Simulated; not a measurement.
Records of electronic-structure calculations.

MnBr2 (model structure) sheet: optical absorption. The cell holds 3 atoms: 2 Br and 1 Mn. Its edges and angles: a = 3.943 Å, b = 3.943 Å, c = 18.040 Å, α = 90.0°, β = 90.0°, γ = 120.0°. All I replaced by Br in a single layer of MnI2. Vacuum lies along c. The calculation used DFT, PBE+U, plane-wave PAW, default files, scalar-relativistic, independent-particle optical response without local fields (and 2 further levels or steps), with response mesh 15×15×1, line width 0.05 eV, cutoff 420 eV, Gaussian occupations, smearing width 0.02 eV, geometry relaxed, collinear spin, starting moments 0 0 4 μB in one of its runs. The gap on the path is 3.64 eV. The static polarisability along x is 1.65 Å and the onset (0.5 % absorbance, or the direct gap if higher) is 4.41 eV. The strongest absorbance peak is 6.17 eV and the peak absorbance is 22.6 %. It took 3 runs, 86 s in all on 4 threads of Intel Xeon Platinum 8259CL at 2.50GHz (Skylake/Cascade Lake), shared host (the runs of this entry). At this level (PBE+U, independent particles) the MnBr2 sheet has a static in-plane polarisability of 1.65 Å and absorbs 0.0 % of green light at normal incidence. The absorbance passes 0.5 % only at 4.41 eV, 0.71 eV above the least direct gap: the lowest transitions are weak or forbidden for this polarisation, or few states take part. The run is spin-polarised, with a total moment of 5.00 μB a cell (absolute 5.00). Values taken over the cell's volume include its vacuum. The program's warnings: optics gap not shown off mesh. Excitons and phonon-assisted transitions are missing, and so are local fields. The magnetic state comes from one start and need not be the lowest.

[Hosts, paths, dates, database ids (printed as entryN), source tags and the programs' standing remarks are cut or masked in the printed files.]
